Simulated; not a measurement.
# The substitutional impurity I_Cl in NaCl (Fm-3m) at charge −1

How does the lattice of NaCl (Fm-3m) respond to I_Cl at charge −1, and which states lie at the filling edge? The model is a cell of 54 host atoms with 1 Cl taken out and 1 I put in.

Method: plane-wave PAW DFT, PBEsol and HSE06; relaxation and single points of a defect supercell at fixed charge in a uniform background.

This is a report of a sequence of runs, with most program output left out.

In doubt: a hybrid run on one k-point (steps 3, 4), which bears on gaps, levels and energies.

## 1. The starting structure

The cell holds 54 atoms: 27 Na, 26 Cl and 1 I. Its edges and angles: a = 11.883 Å, b = 11.883 Å, c = 11.883 Å, α = 60.0°, β = 60.0°, γ = 60.0°. It derives from NaCl (space group Fm-3m). Nearest the centre at fractional (0.500, 0.500, 0.500): I28 at 0.00 Å, Na51 at 2.80 Å, Na47 at 2.80 Å, Na35 at 2.80 Å, Na45 at 2.80 Å, Na29 at 2.80 Å, Na33 at 2.80 Å, Cl10 at 3.96 Å. The cell carries charge −1.

As a file:

```xyz
54
Lattice="0.0000 8.4029 8.4029 8.4029 0.0000 8.4029 8.4029 8.4029 0.0000" Properties=species:S:1:pos:R:3 pbc="T T T"
Na    0.0000    0.0000    0.0000
Cl    2.8010    2.8010    2.8010
Na    2.8010    2.8010    0.0000
Cl    5.6019    5.6019    2.8010
Na    5.6019    5.6019    0.0000
Cl    8.4029    8.4029    2.8010
Na    2.8010    0.0000    2.8010
Cl    5.6019    2.8010    5.6019
Na    5.6019    2.8010    2.8010
Cl    8.4029    5.6019    5.6019
Na    8.4029    5.6019    2.8010
Cl   11.2038    8.4029    5.6019
Na    5.6019    0.0000    5.6019
Cl    8.4029    2.8010    8.4029
Na    8.4029    2.8010    5.6019
Cl   11.2038    5.6019    8.4029
Na   11.2038    5.6019    5.6019
Cl   14.0048    8.4029    8.4029
Na    0.0000    2.8010    2.8010
Cl    2.8010    5.6019    5.6019
Na    2.8010    5.6019    2.8010
Cl    5.6019    8.4029    5.6019
Na    5.6019    8.4029    2.8010
Cl    8.4029   11.2038    5.6019
Na    2.8010    2.8010    5.6019
Cl    5.6019    5.6019    8.4029
Na    5.6019    5.6019    5.6019
I     8.4029    8.4029    8.4029
Na    8.4029    8.4029    5.6019
Cl   11.2038   11.2038    8.4029
Na    5.6019    2.8010    8.4029
Cl    8.4029    5.6019   11.2038
Na    8.4029    5.6019    8.4029
Cl   11.2038    8.4029   11.2038
Na   11.2038    8.4029    8.4029
Cl   14.0048   11.2038   11.2038
Na    0.0000    5.6019    5.6019
Cl    2.8010    8.4029    8.4029
Na    2.8010    8.4029    5.6019
Cl    5.6019   11.2038    8.4029
Na    5.6019   11.2038    5.6019
Cl    8.4029   14.0048    8.4029
Na    2.8010    5.6019    8.4029
Cl    5.6019    8.4029   11.2038
Na    5.6019    8.4029    8.4029
Cl    8.4029   11.2038   11.2038
Na    8.4029   11.2038    8.4029
Cl   11.2038   14.0048   11.2038
Na    5.6019    5.6019   11.2038
Cl    8.4029    8.4029   14.0048
Na    8.4029    8.4029   11.2038
Cl   11.2038   11.2038   14.0048
Na   11.2038   11.2038   11.2038
Cl   14.0048   14.0048   14.0048
```

The host's dielectric constants go in as inputs: 2.56 for the electrons alone, 6.02 with the ions, from a response run on this crystal (DFPT, PBEsol) at that run's own cell.

The cell's shortest repeat is 11.9 Å.

The total moment is held at 1 μB.

## 2. Geometry, PBEsol

Each atom starts 0.05 Å or so off its site in a random direction: a symmetric start keeps its symmetry, and would miss off-centre moves and Jahn–Teller distortions. Forces are taken at one point at (¼, ¼, ¼). The cell holds 1 electron more than the neutral one, with a uniform background that keeps it neutral on the whole. The electron count is odd, so at least one spin is unpaired; this run locks the moment at 1 μB.

Input file qm1_M1.relax/input.yaml:

```yaml
crystal:
  lattice:
    - [0.0, 2.80096063, 2.80096063]
    - [2.80096063, 0.0, 2.80096063]
    - [2.80096063, 2.80096063, 0.0]
  atoms:
    - { symbol: Na, position: [0.0, 0.0, 0.0] }
    - { symbol: Cl, position: [0.5, 0.5, 0.5] }
  supercell: [3, 3, 3]
  defects: [{ substitution: { at: 27, symbol: I } }]
total_charge: -1
basis:
  ecutwfc: 420
  xc_grid: 2
hamiltonian:
  xc: pbesol
  pseudopotentials: { kind: paw, paw: { folder: soft_1 }, xc_functional: pbe }
kpoints:
  mp_grid: { grid: [1, 1, 1], shift: [0.25, 0.25, 0.25] }
magnetization:
  spin_polarized: true
  initial_magnetization: 1
  spin_locking: { lock_magnetization: hard }
scf:
  occupations: { method: fixed }
  max_iter: 60
output:
  forces: true
  charged_corrections:
    epsilon: 2.56
    static_epsilon: 6.02
    defect_position: [0.5, 0.5, 0.5]
relax:
  f_tol: 0.02
  max_steps: 60
  random_displacement: { amplitude: 0.05, seed: 3086 }
checkpoint:
  write: "../qm1_M1.relax.run"
  compress: false
  write_wavefunctions: true
  write_every: 100000
```

On the command line:

```sh
> dft run input.yaml --threads 4 --pin off --max-ram 14131MiB --backend cpu --events-out ev --progress --plain --runs-dir out
```

The job ended after 1.8 min (4 threads of Arm Neoverse V1, shared host; peak memory 3.5 GiB).

The steps of the relaxation:

| step | energy less that of the first step (eV) | largest force component (eV/Å) |
| --- | --- | --- |
| 1 | 0.0000 | 1.0183 |
| 2 | -0.4578 | 0.0955 |
| 3 | -0.4950 | 0.0290 |
| 4 | -0.4995 | 0.0019 |

The atoms that moved most (Å, from the sites as typed, ahead of the random displacement, the mean shift of all atoms taken out):

| atom | dx | dy | dz | length |
| --- | --- | --- | --- | --- |
| Na35 | 0.179 | -0.001 | 0.001 | 0.179 |
| Na33 | 0.001 | -0.179 | 0.000 | 0.179 |
| Na51 | -0.001 | 0.002 | 0.179 | 0.179 |
| Na47 | 0.000 | 0.179 | 0.000 | 0.179 |
| Na29 | -0.001 | 0.000 | -0.178 | 0.178 |
| Na45 | -0.178 | 0.000 | 0.000 | 0.178 |
| Cl18 | 0.053 | 0.000 | 0.000 | 0.053 |
| Cl14 | 0.000 | -0.053 | 0.000 | 0.053 |

The largest force component ends at 0.0019 eV/Å, within the tolerance of 0.02 eV/Å. The energy fell by 0.50 eV, counted from the randomly displaced start.

Neighbours of I28 at the end:

| atom | distance (Å) |
| --- | --- |
| Na35 | 2.979 |
| Na51 | 2.979 |
| Na29 | 2.980 |
| Na33 | 2.980 |
| Na45 | 2.980 |
| Na47 | 2.980 |
| Cl34 | 3.987 |
| Cl32 | 3.987 |
| Cl12 | 3.987 |
| Cl30 | 3.987 |
| Cl10 | 3.988 |
| Cl16 | 3.988 |
| Cl26 | 3.988 |
| Cl46 | 3.988 |
| Cl40 | 3.988 |
| Cl22 | 3.989 |

## 3. Relaxation, HSE06

A change of functional changes the forces, most of all where a carrier localises, so the structure is relaxed again under HSE06.

The sampling is now the zone centre alone.

Input file qm1_M1.hrelax/input.yaml:

```yaml
crystal:
  checkpoint: "../qm1_M1.relax.run"
  host: checkpoint
total_charge: -1
basis:
  ecutwfc: 420
  xc_grid: 2
hamiltonian:
  xc: hse06
  pseudopotentials: { kind: paw, paw: { folder: soft_1 } }
kpoints:
  mp_grid: { grid: [1, 1, 1] }
magnetization:
  spin_polarized: true
  initial_magnetization: 1
  spin_locking: { lock_magnetization: hard }
scf:
  occupations: { method: fixed }
  max_iter: 60
output:
  forces: true
  charged_corrections:
    epsilon: 2.56
    static_epsilon: 6.02
    defect_position: [0.5, 0.5, 0.5]
relax:
  f_tol: 0.03
  max_steps: 40
  escape_saddle: false
checkpoint:
  read: "../qm1_M1.relax.run"
  write: "../qm1_M1.hrelax.run"
  compress: false
  write_wavefunctions: true
  write_every: 100000
```

Wall time 3.9 min (4 threads); peak memory 3 GiB; 15 min of CPU time.

No atom moved by 0.005 Å in the relaxation.

The largest force component ends at 0.0114 eV/Å, within the tolerance of 0.03 eV/Å.

## 4. Single point

Exact exchange opens the gap and lessens the self-interaction that spreads bound carriers; this run is a single point that starts from the saved hybrid relaxation. This run also reports how far each state near the gap is spread, and the spin density at the nuclei.

The sampling is now one point at (¼, ¼, ¼).

Input file qm1_M1.hybq/input.yaml:

```yaml
crystal:
  checkpoint: "../qm1_M1.hrelax.run"
  host: checkpoint
total_charge: -1
basis:
  ecutwfc: 420
  xc_grid: 2
hamiltonian:
  xc: hse06
  pseudopotentials: { kind: paw, paw: { folder: soft_1 } }
kpoints:
  mp_grid: { grid: [1, 1, 1], shift: [0.25, 0.25, 0.25] }
magnetization:
  spin_polarized: true
  initial_magnetization: 1
  spin_locking: { lock_magnetization: hard }
scf:
  occupations: { method: fermi_dirac, width: 0.01 }
  max_iter: 60
output:
  forces: true
  charged_corrections:
    epsilon: 2.56
    static_epsilon: 6.02
    defect_position: [0.5, 0.5, 0.5]
  eigenvalues: true
  eigenstates: { localisation: true }
  populations: true
  efg: {}
  write_density: true
  write_potential: true
  volumetric_format: npy
checkpoint:
  read: "../qm1_M1.hrelax.run"
  write: "../qm1_M1.hybq.run"
  compress: false
  write_wavefunctions: false
  write_every: 100000
```

Elapsed: 13 min, on 4 threads; peak memory 4.9 GiB; 49 min of CPU time.

Under HSE06 at one point at (¼, ¼, ¼) the largest force component on this structure is 0.01 eV/Å.

From eigenstates.tsv, first k-point; energies on the run's zero. The participation number counts the atoms that a state is spread over, of 54; bands count from 0.

| spin | band | energy (eV) | occupation | participation | largest share on | share |
| --- | --- | --- | --- | --- | --- | --- |
| down | 215 | 0.216 | 1.00 | 20.8 | Cl2 | 0.08 |
| down | 216 | 0.314 | 1.00 | 26.6 | Cl52 | 0.05 |
| down | 217 | 0.314 | 1.00 | 26.6 | Cl20 | 0.05 |
| down | 218 | 1.118 | 1.00 | 2.3 | I28 | 0.65 |
| down | 219 | 1.179 | 1.00 | 2.5 | I28 | 0.62 |
| down | 220 | 1.179 | 1.00 | 2.5 | I28 | 0.62 |
| down | 221 | 7.230 | 0.00 | 52.9 | Na27 | 0.02 |
| down | 222 | 8.475 | 0.00 | 53.5 | Na9 | 0.02 |
| down | 223 | 8.921 | 0.00 | 50.2 | Cl24 | 0.03 |
| down | 224 | 8.921 | 0.00 | 50.2 | Cl12 | 0.03 |
| down | 225 | 8.927 | 0.00 | 51.1 | Cl22 | 0.03 |
| up | 216 | 0.309 | 1.00 | 26.6 | Cl52 | 0.05 |
| up | 217 | 0.309 | 1.00 | 26.6 | Cl20 | 0.05 |
| up | 218 | 1.110 | 1.00 | 2.3 | I28 | 0.65 |
| up | 219 | 1.173 | 1.00 | 2.5 | I28 | 0.62 |
| up | 220 | 1.174 | 1.00 | 2.5 | I28 | 0.62 |
| up | 221 | 6.996 | 1.00 | 52.9 | Na27 | 0.02 |
| up | 222 | 8.373 | 0.00 | 53.5 | Na9 | 0.02 |
| up | 223 | 8.826 | 0.00 | 50.3 | Cl16 | 0.03 |
| up | 224 | 8.826 | 0.00 | 50.3 | Cl12 | 0.03 |
| up | 225 | 8.836 | 0.00 | 51.2 | Cl22 | 0.03 |
| up | 226 | 8.945 | 0.00 | 43.3 | Cl2 | 0.04 |

Under HSE06 at one point at (¼, ¼, ¼), the highest filled state is spin up, spread over 53 of 54 atoms, and the lowest empty one, 0.23 eV above it, is spin down, spread over 53 of 54 atoms.

Löwdin populations of the atoms near the centre, and their excess over far atoms of the same element, which can also hold differences between inequivalent host sites (the log counts sites from 0):

| atom | distance from the centre (Å) | electrons | excess |
| --- | --- | --- | --- |
| I28 | 0.01 | 17.572 | - |
| Na47 | 2.97 | 8.331 | 0.008 |
| Na35 | 2.98 | 8.331 | 0.008 |
| Na29 | 2.98 | 8.331 | 0.008 |
| Na51 | 2.98 | 8.331 | 0.008 |
| Na45 | 2.98 | 8.331 | 0.008 |
| Na33 | 2.99 | 8.331 | 0.008 |
| Cl30 | 3.98 | 7.685 | 0.002 |

The largest moments in the atoms' spheres: Na53 0.01, Na27 0.01, Na9 0.01, Na41 0.01, Na21 0.01, Na25 0.01 μB.

Isotropic hyperfine couplings from the contact spin densities (Fermi contact term with core polarisation, no dipolar part), the largest:

| atom | isotope | distance from the centre (Å) | contact spin density (e/Å³) | A (MHz) |
| --- | --- | --- | --- | --- |
| I28 | 127I | 0.01 | 2.96 | 395.0 |
| Cl6 | 35Cl | 5.65 | 1.00 | 65.2 |
| Cl50 | 35Cl | 5.65 | 1.00 | 65.2 |
| Cl18 | 35Cl | 5.65 | 1.00 | 65.2 |
| Cl14 | 35Cl | 5.66 | 1.00 | 65.2 |
| Cl38 | 35Cl | 5.66 | 1.00 | 65.2 |
| Cl42 | 35Cl | 5.64 | 1.00 | 65.2 |
| Cl52 | 35Cl | 6.86 | 0.975 | 63.3 |
| Cl8 | 35Cl | 6.85 | 0.975 | 63.3 |
| Cl4 | 35Cl | 6.85 | 0.975 | 63.3 |

Valence density in the ac plane at fractional y = 0.500, through the centre, with atoms of Cl and I within 0.45 Å of it. It is the smooth field of the valence electrons, not physical close to the nuclei.

Ten steps, logarithmic in the rise over the least value, from '0' (0 e/Å³) to '9' (13 e/Å³), each cell a mean:
```
001110000000011100000000111000000
012333100000123332000001233310000
013555431000135554310001345543100
013554553100124545531001345455310
001355554200013555542000135555420
000124543200001244442100012454421
000001222100000012221000000122210
000000000000000000000000000000000
001110000000112110000000111000000
012332100001233332100001233320000
013555431001235775320001345543100
013554543100136999632001245455310
001355554200023799842100135555420
000134543200002356643100012455421
000001222100000122322100000122210
000000000000000001111000000000000
001110000000011100000000111000000
012333100000123321000001233210000
013455431000134554310001345543100
013454553100135545531001245455310
001355554200013555542000135555420
000124544210001345542100013455421
000001222100000012221000000122210
000000000000000000000000000000000
```
Columns run along a (11.9 Å), rows up along c (11.9 Å). Atoms in or near the plane, at fractional coordinates: Cl at (0.17, 0.17), Cl at (0.16, 0.50), Cl at (0.16, 0.83), Cl at (0.50, 0.16), I at (0.50, 0.50), Cl at (0.50, 0.83), Cl at (0.84, 0.16), Cl at (0.84, 0.50), Cl at (0.83, 0.83).

Electrostatic potential energy in the ac plane at fractional y = 0.500, through the centre, with atoms of Cl and I within 0.45 Å of it. With pseudopotentials it is smooth inside the atoms' cores, unlike the true potential.

Values in eV, 13 rows by 16 columns, each cell a mean:
```
  7   5   5   7   7   7   6   4   7   7   7   7   5   6   7   7
  7 -10 -30  -9   7   7   1 -29 -19   5   7   6 -21 -25  -1   7
  7   2 -25 -29   4   8   6 -15 -32  -7   7   7  -6 -31 -19   6
  7   7   6   3   7   8   7   7   4   5   7   7   7   4   3   7
  7   7   7   7   7   7   6   5   7   7   7   7   7   7   7   7
  7  -6 -16   1   7   7  -8 -24 -13   5   7   6 -12 -13   5   7
  7  -4 -34 -28   5   7  -2 -20 -11 -15   7   7 -14 -36 -18   7
  7   7  -1  -9   5   8   7  -2 -18 -11   6   7   7  -5  -6   6
  7   7   7   7   7   7   7   8   7   6   7   8   7   7   7   7
  7   1  -3   6   7   7   5  -3   5   7   7   7  -1   1   7   7
  7  -9 -35 -21   6   7   2 -32 -29   1   7   7 -20 -34  -9   7
  7   6 -12 -22   3   7   7  -5 -24  -5   7   7   2 -20 -16   6
  7   7   7   6   7   7   7   7   7   7   7   7   7   7   6   7
```
Columns run along a (11.9 Å; values clipped at the 3rd and 97th percentile), rows up along c (11.9 Å). Atoms in or near the plane, at fractional coordinates: Cl at (0.17, 0.17), Cl at (0.16, 0.50), Cl at (0.16, 0.83), Cl at (0.50, 0.16), I at (0.50, 0.50), Cl at (0.50, 0.83), Cl at (0.84, 0.16), Cl at (0.84, 0.50), Cl at (0.83, 0.83).

From the caveats of place-levels on the HSE06 run of this state at one point at (¼, ¼, ¼), each cut to its opening words:

- charge −1 (1 μB): its energy less the host's errs by more the larger the cell: their exchange is not summed between the same points
- charge −1 (1 μB): how wide its charge is, is not read beside other atoms or cores, and a band state would take no correction
- charge −1 (1 μB): a band-filling correction moves a carrier to the host's band edge, which changes its energy by -0.339 eV
- charge −1 (1 μB): its alignment with the host at atomic sites is doubtful: the cell is too small to show whether the defect's potential has decayed: take a larger one
- charge −1 (1 μB): flagged: gap may close across zone
- charge −1 (1 μB): flagged: stability check not made

## 5. Summary of results

```
charge                                                                 : −1
total moment                                                           : 1.00 μB, locked in the input
energy gained in the first finished relaxation of this state as set up : 0.50 eV, from the randomly displaced start
largest displacement from the ideal sites (PBEsol)                     : 0.18 Å
neighbours of I28 (PBEsol)                                             : Na 2.98, Na 2.98, Na 2.98, Na 2.98, Na 2.98, Na 2.98 Å
move of I28 off its site                                               : 0.00 Å
highest filled state at the first k-point                              : spin up, spread over 53 of 54 atoms
lowest empty state at the first k-point                                : 0.23 eV above it, spin down, spread over 53 of 54 atoms
largest moment in an atom's sphere                                     : 0.01 μB on Na53, 4.8 Å from the centre; 7 or more others come within a tenth of that
```

In words: At charge −1 the cell relaxes by 0.50 eV from its start (a figure that depends in part on that start) in its first finished relaxation; after the last one (PBEsol) atoms stand up to 0.18 Å from the ideal sites; at the first k-point the highest filled state is spread over 53 of 54 atoms and the lowest empty one lies 0.23 eV above it. place-levels (HSE06) holds charge −1 at 1 μB, and puts (0/−1) at 6.60 eV (with band filling) above the valence top, with a gap of 6.57 eV. The energy fell by 0.499 eV from the randomly displaced start; against the sites as typed, Na35 ends farthest off, by 0.18 Å, once the mean shift is taken out. The forces under HSE06 were under the tolerance (0.03 eV/Å) from the start, so no atom moved. Under HSE06 at one point at (¼, ¼, ¼), the place-levels run that reads this state adds a band-filling term of -0.34 eV, which it does where it finds carriers beyond a band edge of the host. Under HSE06 the spin or a carrier reads as spread out; as far as it is, those hyperfine couplings shrink as the cell grows and aren't those of a centre alone. Limits: one k-point off the zone centre stands for the whole zone; spin–orbit coupling, which can matter with heavy atoms, is left out.

[Logs are printed without paths, hosts, clocks, repeated set-up lines and the standing remarks that a program may print on its own settings, such as how far it seeks lower states.]

[Hosts, paths, dates, database ids (printed as entryN), source tags and the programs' standing remarks are cut or masked in the printed files.]

[A defect's name tells the site on which it was built; relaxed atoms can leave that site.]

[For some hosts the program warned that the k-mesh of the response run may be too coarse for force constants and the static dielectric constant; such warnings are not shown here.]
